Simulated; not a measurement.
# Debugging a many-body input for AgBr (Bromargyrite)

What is wrong with this input for AgBr (Bromargyrite)?

Method: G0W0 on PBE, plane waves, PAW; PAW set soft_1.

In doubt: one-shot GW on d or f shells is unsure, so the values of those runs are not to be relied on.

## 1. Starting point

It takes space group Fm-3m (No. 225, cubic). Conventional cell: a = 5.774 Å, b = 5.774 Å, c = 5.774 Å, α = 90.00°, β = 90.00°, γ = 90.00°. Nearest to Ag lie 6 Br at 2.89 Å. Br has 6 Ag at 2.89 Å nearest. Farther neighbours and most contacts between anions are not listed.

As a file:

```cif
data_structure
_symmetry_space_group_name_H-M 'P 1'
_symmetry_Int_Tables_number 1
_cell_length_a 4.0832
_cell_length_b 4.0832
_cell_length_c 4.0832
_cell_angle_alpha 60.000
_cell_angle_beta 60.000
_cell_angle_gamma 60.000
_cell_volume 48.14
loop_
_atom_site_label
_atom_site_type_symbol
_atom_site_fract_x
_atom_site_fract_y
_atom_site_fract_z
_atom_site_occupancy
Ag1 Ag 0.00000 0.00000 0.00000 1
Br2 Br 0.50000 0.50000 0.50000 1
```

The cell and positions come from the Crystallography Open Database and are kept as given unless a step says otherwise.

## 2. First try

Input file input.yaml:

```yaml
crystal:
  lattice:
    - [0.0, 2.88725, 2.88725]
    - [2.88725, 0.0, 2.88725]
    - [2.88725, 2.88725, 0.0]
  atoms:
    - { symbol: Ag, position: [0.0, 0.0, 0.0] }
    - { symbol: Br, position: [0.5, 0.5, 0.5] }
kpoints:
  mp_grid: { grid: [4, 4, 4] }
hamiltonian:
  xc: pbe
  pseudopotentials: { kind: paw, paw: { folder: soft_1 } }
scf:
  occupations: { method: fixed }
gw:
  n_empty_bands: 78
  ecut_chi: 10
  qp_bands: [v2, c2]
  qp_kpoints: band_edges
  screening: { model: contour_deformation }
```

On the command line:

```sh
$ dft run input.yaml --threads 3 --pin off --max-ram 92160MiB --backend cuda --events-out ev --progress --plain --runs-dir out --devices 1 --max-vram 13GiB
```

Numbers of over 12 decimals in the logs are rounded to 6 here.

Output:

```text
GPUs: using 1 of 1 available (devices: 1).
Engine: dft, x86_64-unknown-linux-gnu
Pseudopotentials: kind: paw
Pseudopotential: Ag, paw, valence charge 19, recommended cutoff 420 eV (normal), soft_1/Ag.paw
Pseudopotential: Br, paw, valence charge 7, recommended cutoff 420 eV (normal), soft_1/Br.paw
Functional definition: PBE
  parameter kappa = 0.804
  parameter beta = 0.066725
  exchange = pbe_x(kappa = kappa, mu = beta*pi^2/3)
  correlation = pbe_c(beta = beta)
device memory: the entry about to start is reckoned to put 0.8 GiB on a device that reports 43.6 GiB free (of which the cap on the GPU budget leaves the run 13.0 GiB)
GPU FFT provider: cuFFT
GPU libraries: cuBLAS 13.8.2, cuFFT 12.4.0, cuSOLVER 12.3.4
Crystal: 2 atoms, lattice volume = 48.137 Å³
Basis set: ecut = 420 eV, 941 PW (Γ)
Bands: 17, of which v1, the nominal top of the filled ones, is band 13 counted from 1 (12 counted from 0)
Symmetry: 48 space group operations
Space group: Fm-3m (ITA 225), of the structure as read, at distance tolerance 3.6e-5 Å
k-points: 8 of 64
Non-local potential: Ag, projectors of the file, l = 0: 3, l = 1: 2, l = 2: 2, l = 3: 1
Non-local potential: Br, projectors of the file, l = 0: 2, l = 1: 2, l = 2: 2
PAW form: soft (Blöchl's): semilocal exchange-correlation on the pseudo side does not see the compensation charge
PAW one-centre angular grid: Ag, 590 points (default); XC on 64 Gauss nodes
PAW one-centre angular grid: Br, 110 points (default); XC on 64 Gauss nodes
Initial density: superposition of atomic densities (chi_scale 0.1, normalization cell, long waves kept (reshape's long-wave potential 0.00 eV rms))
Initial wavefunctions: pseudopotential atomic-orbital guess
GPU buffer pool allocated for 27000 grid points (all kernels)
GPU transforms: local potential and band sums: pruned to the plane-wave sphere, on 27×27×27
Functional: x = pbe(κ = 0.804, μ = 0.219515), c = pbe(β = 0.066725)
SCF iter   1: F=—  HF=-10374.782537 eV  |F-HF|=—  |Δ(HF+E_count)|=         —  Δρ=4.36e-2  dr2=1.15e0  ethr=3.10e-3  ⟨swp⟩=4.1  Hψ=524  notcnv=0  defer=3
preconditioner: auto → none  [insulator: Δε(μ)=0.742 eV  Ē_g=11.025 eV  n_scr=14 (ndim 8)  ℏωp=22.7 eV  f_vac=0.009  ε∞_Penn≈5.2]
SCF iter   2: F=—  HF=-10374.490594 eV  |F-HF|=—  |Δ(HF+E_count)|=   2.92e-1  Δρ=2.65e-2  dr2=2.91e-1  ethr=3.10e-3  ⟨swp⟩=3.2  Hψ=328  notcnv=0  defer=11
SCF iter   3: F=—  HF=-10374.407343 eV  |F-HF|=—  |Δ(HF+E_count)|=   8.33e-2  Δρ=5.10e-3  dr2=4.10e-3  ethr=1.12e-3  ⟨swp⟩=2.1  Hψ=263  notcnv=0  defer=14
SCF iter   4: F=—  HF=-10374.410257 eV  |F-HF|=—  |Δ(HF+E_count)|=   2.91e-3  Δρ=1.72e-3  dr2=1.01e-3  ethr=1.58e-5  ⟨swp⟩=2.9  Hψ=222  notcnv=0  defer=14
SCF iter   5: F=—  HF=-10374.410116 eV  |F-HF|=—  |Δ(HF+E_count)|=   1.41e-4  Δρ=2.92e-4  dr2=5.34e-5  ethr=3.88e-6  ⟨swp⟩=3.0  Hψ=258  notcnv=0  defer=14
SCF iter   6: F=—  HF=-10374.410106 eV  |F-HF|=—  |Δ(HF+E_count)|=   9.98e-6  Δρ=1.53e-4  dr2=1.42e-5  ethr=2.05e-7  ⟨swp⟩=2.1  Hψ=209  notcnv=0
SCF iter   7: F=—  HF=-10374.410102 eV  |F-HF|=—  |Δ(HF+E_count)|=   4.15e-6  Δρ=3.86e-5  dr2=9.33e-7  ethr=5.48e-8  ⟨swp⟩=2.1  Hψ=180  notcnv=0
SCF iter   8: F=-10374.410102 eV  HF=-10374.410102 eV  |F-HF|=1.83e-8  |Δ(HF+E_count)|=   2.72e-7  Δρ=6.06e-6  dr2=1.96e-8  ethr=3.85e-10  ⟨swp⟩=5.1  Hψ=523  notcnv=0
SCF 1 converged in 8 iterations: F = -10374.410102 eV  dr2 = 1.96e-8
[...]
device memory: the entry about to start is reckoned to put 1.2 GiB on a device that reports 43.5 GiB free (of which the cap on the GPU budget leaves the run 13.0 GiB)
NSCF: frozen V_eff on 8 k-points
[...]
device memory: the entry about to start is reckoned to put 1.7 GiB on a device that reports 43.6 GiB free (of which the cap on the GPU budget leaves the run 13.0 GiB)
NSCF: frozen V_eff on 8 k-points
G₀W₀ screening: q 1/8
[... further progress lines ...]
device memory: the entry about to start is reckoned to put 0.3 GiB on a device that reports 43.4 GiB free (of which the cap on the GPU budget leaves the run 13.0 GiB)
NSCF: frozen V_eff on 1 k-points
SCF converged after 8 iterations
Free energy (F): -10374.410102 eV
Harris-Foulkes:  -10374.410102 eV  (|F-HF|=1.83e-8)
Internal energy: -10374.410102 eV  (E = F + TS)
E sigma→0 (E₀):  -10374.410102 eV
Fermi energy:    7.895365 eV
--- Per-component energies (eV) ---
  E_band       = -367.976529
  E_kinetic    = 600.532174
  E_local      = -3221.662880  (includes V_loc(G=0)·N_el)
  E_nonlocal   = 85.708767
  E_hartree    = 1492.397414
  E_xc         = -354.179144
  E_vxc        = -307.801339  (∫ρ·V_xc dr)
  E_paw        = -6272.005539  (= ΣΔE_a)
  E_vpaw       = -509.537666  (= ΣTr[D̂ρ^β])
  E_aug_tail   = 0.000363  (compensation charges beyond the density's cutoff)
  E_ewald      = -2705.201259
  E_smearing   = -0.000000  (= −TS)
  E_closure    = 0.000000  (closes the sum)
  Σ components = -10374.410102   (vs F -10374.410102, Δ=0.00e0)
--- Band table (eV; the first three rows and the last of 8) ---
  k-point 0: bands = [... 9 lower, 5.1626, 6.0310, 6.0310, 6.0310, 8.5655, 17.8173, 17.8173, 17.8173]
  k-point 1: bands = [... 9 lower, 5.3050, 5.6349, 7.1528, 7.1528, 10.7507, 15.0484, 16.1293, 16.1293]
  k-point 2: bands = [... 9 lower, 5.4551, 5.7901, 7.8954, 7.8954, 11.6754, 14.3813, 14.6883, 14.6883]
  k-point 7: bands = [... 9 lower, 5.5624, 5.6582, 5.6582, 6.4076, 11.6511, 15.0285, 15.5660, 15.5660]
--- G₀W₀: contour deformation, 7 samples at zero and on the imaginary axis and 3 off it, 64 q-points, 78 empty bands' worth ---
  eigenvalues of the whole cell's RPA ε∞ on this k-mesh (on a slab, of 1 + 4πα/V) = 7.2109, 7.2109, 7.2109; static W/v taken at q = 0 is 0.138679
  bands read: the sum over 91 bands ends inside a degenerate multiplet in 3 slots, whose members it reads at an even weight; the widest, k=0: bands 90 to 92 (counted from 1) at 2/3 each
  gw.qp_kpoints: band_edges: 8 of 8 stored k-points solved, in 2 passes; an edge of the gap read off the rows below is read off those points alone
  `?` marks the rows in doubt; gw_qp.tsv's column doubts and the gw_qp event give each row's grounds
    ik  band        ε_KS         Σx   Σc(E_QP)       V_xc       Z   E_QP_lin       E_QP  E_QP is
     0    12      6.0310   -19.7639     3.1482   -16.1937  0.8016     5.6056     5.6090  root
     0    13      6.0310   -19.7639     3.1482   -16.1937  0.8016     5.6056     5.6090  root
     0    14      8.5655    -8.4430    -3.1852   -12.5826  0.8302     9.5306     9.5198  root
     0    15     17.8173    -7.9087    -4.1443   -12.8013  0.7968    18.5841    18.5656  root
     1    12      7.1528   -26.3731     3.3689   -22.0823  0.8094     6.2158     6.2310  root
     1    13      7.1528   -26.3731     3.3689   -22.0823  0.8094     6.2158     6.2310  root
     1    14     10.7507    -9.4356    -3.3001   -13.6949  0.8233    11.7238    11.7099  root
     1    15     15.0484    -6.9107    -4.1084   -11.9056  0.8129    15.9575    15.9349  root
     2    12      7.8954   -28.2990     3.2947   -24.0137  0.8160     6.8888     6.9049  root
     2    13      7.8954   -28.2990     3.2947   -24.0137  0.8160     6.8888     6.9049  root
     2    14     11.6754    -5.8272    -3.4388    -9.8948  0.8281    12.3096    12.3042  root
     2    15     14.3813   -10.1348    -4.5912   -16.2318  0.7569    15.8809    15.8871  root
     3    12      6.0816   -26.5966     3.7652   -21.7785  0.7971     5.0038     5.0287  root
     3    13      6.2838   -28.6627     3.6146   -23.8078  0.7940     5.0082     5.0435  root
[...]
6    12      5.5549   -35.3165     4.9068   -28.5441  0.7827     3.5850     3.6894  root ?
     6    13      5.6457   -35.4782     4.9383   -28.7043  0.7766     3.6978     3.8101  root ?
[...]
6    15     14.9788    -8.6624    -3.7263   -12.7398  0.8159    15.3319    15.3299  root
     7    12      5.6582   -31.6623     4.4600   -25.6458  0.7865     4.0368     4.1017  root
     7    13      6.4076   -28.0959     3.6074   -23.3102  0.7959     5.1976     5.2293  root
     7    14     11.6511   -10.7597    -3.3880   -15.3563  0.8153    12.8804    12.8597  root
     7    15     15.0285    -6.2974    -4.0869   -11.4134  0.8034    16.0789    16.0576  root
```

The job ended after 10 s (1 × NVIDIA H100 80GB HBM3 (shared by 6 runs) with 3 threads of AMD EPYC 7R13 (Zen 3), shared host; peak memory 1 GiB; 12 s of CPU time).

Reading the cycles: dr2 is the Hartree energy of the density residual (eV), the measure of convergence; HF is the Harris–Foulkes estimate of the energy, which meets the free energy F at convergence.

Q: What is the fault?

The run ended normally, though the input holds a fault or crude settings.

The fault: screening cutoff of 10 eV. Nearly all local fields and short-range correlation are left out.

It printed a gap of 2.61 eV, which is an artefact of the settings.

## 3. A better input

G0W0 replaces the xc potential by the self-energy, built once from these orbitals. Only a window of levels is corrected, while the sums run over the empty bands that the input names. This step takes PAW set soft_1 files.

Edit input.yaml of step 2 so:

```diff
@@ -16,4 +16,4 @@
 gw:
-  n_empty_bands: 78
-  ecut_chi: 10
+  n_empty_bands: 143
+  ecut_chi: 120
   qp_bands: [v2, c2]
```

Output:

```text
GPUs: using 1 of 1 available (devices: 1).
[...]
GPU FFT provider: cuFFT
GPU libraries: cuBLAS 13.8.2, cuFFT 12.4.0, cuSOLVER 12.3.4
Crystal: 2 atoms, lattice volume = 48.137 Å³
Basis set: ecut = 420 eV, 941 PW (Γ)
Bands: 17, of which v1, the nominal top of the filled ones, is band 13 counted from 1 (12 counted from 0)
[... 1 set-up line as in the run before ...]
[...]
k-points: 8 of 64
[...]
GPU buffer pool allocated for 27000 grid points (all kernels)
[...]
SCF iter   1: F=—  HF=-10374.782537 eV  |F-HF|=—  |Δ(HF+E_count)|=         —  Δρ=4.36e-2  dr2=1.15e0  ethr=3.10e-3  ⟨swp⟩=4.1  Hψ=524  notcnv=0  defer=3
[...]
SCF iter   8: F=-10374.410102 eV  HF=-10374.410102 eV  |F-HF|=1.83e-8  |Δ(HF+E_count)|=   2.72e-7  Δρ=6.06e-6  dr2=1.96e-8  ethr=3.85e-10  ⟨swp⟩=5.1  Hψ=523  notcnv=0
SCF 1 converged in 8 iterations: F = -10374.410102 eV  dr2 = 1.96e-8
[...]
0    12      6.0310   -19.7639     2.7404   -16.1937  0.7474     5.1842     5.2012  root
     0    13      6.0310   -19.7639     2.7404   -16.1937  0.7474     5.1842     5.2012  root
     0    14      8.5655    -8.4430    -3.9140   -12.5826  0.8026     8.7916     8.7911  root
     0    15     17.8173    -7.9087    -4.5761   -12.8013  0.7730    18.1364    18.1338  root
     1    12      7.1528   -26.3731     3.4792   -22.0823  0.7537     6.3274     6.3413  root
     1    13      7.1528   -26.3731     3.4792   -22.0823  0.7537     6.3274     6.3413  root
     1    14     10.7507    -9.4356    -3.9840   -13.6949  0.7916    11.0271    11.0261  root
     1    15     15.0484    -6.9107    -4.7378   -11.9056  0.7753    15.3067    15.3055  root
[...]
6    12      5.5549   -35.3165     5.7646   -28.5441  0.7200     4.5174     4.5472  root
     6    13      5.6457   -35.4782     5.8236   -28.7043  0.7126     4.6661     4.6954  root
     6    14      9.5228    -7.7801    -4.2061   -12.2809  0.7989     9.8185     9.8175  root
     6    15     14.9788    -8.6624    -3.8905   -12.7398  0.7938    15.1663    15.1658  root
[key lines of the parts left out:]
SCF converged after 8 iterations
Free energy (F): -10374.410102 eV
Fermi energy:    7.895365 eV
```

Run time: 11 s. Hardware: 1 × NVIDIA H100 80GB HBM3 (shared by 6 runs) with 3 threads; peak memory 1.1 GiB.

Numbers from this step:

- bands summed: 156
- RPA ε∞ on this mesh (eigenvalues): 6.673, 6.673, 6.673
- plane waves in the screening matrix: 137
- q-points in the mesh: 64
- G0W0 gap on the mesh: 1.661 eV
- k of the valence top: 0, 0, -0.5
- k of the conduction bottom: 0, 0, 0
- starting gap on the mesh: 0.6701 eV
- Z at the valence top: 0.7605
- Z at the conduction bottom: 0.8026
- least direct G0W0 gap on the computed points: 3.590 eV

The gap on the mesh goes from 0.67 eV to 1.66 eV, a correction of +0.99 eV. Between the two edge states, bare exchange in place of the xc potential would open the gap by 8.42 eV, and correlation takes back 7.43 eV.

## 4. Summary of results

```
first try  : converged after 10 s
better run : G0W0 gap on the mesh 1.66 eV (4×4×4 mesh, 143 empty bands, screening to 120 eV, PAW set soft_1 files)
```

What this shows: The second run differs in: empty bands and screening cutoff (eV). Bands and cutoff are finite, so the gap is not at the basis limit. The miss can reach some tenths of an eV and take either sign; the mesh is an error of its own. The 4×4×4 mesh is coarse for this cell (its supercell is 16 Å along the shortest edge). The RPA ε∞ on it, from the PBE start, is 6.67; such meshes misread the long-range screening, most where the gap is narrow. A d shell, filled or nearly so, lies near the gap. One-shot GW converges very slowly in bands there, not always from below, and on a semilocal start the gap tends to come out low; starts rich in exact exchange can overshoot instead. The many-body steps are scalar-relativistic: spin-orbit coupling is not in them.

[Paths, hosts, dates, memory and timing lines, banners, echoed tables and standing remarks are left out of the program output.]

[Logs are printed without paths, hosts, clocks, repeated set-up lines and the standing remarks that a program may print on its own settings, such as how far it seeks lower states.]

[Runs of the session that timed out or met a known fault of the program may be left out.]

[Cells called generated may have been cut or substituted from an entry of the Crystallography Open Database or the Materials Project.]

[Hosts, paths, dates, database ids (printed as entryN), source tags and the programs' standing remarks are cut or masked in the printed files.]
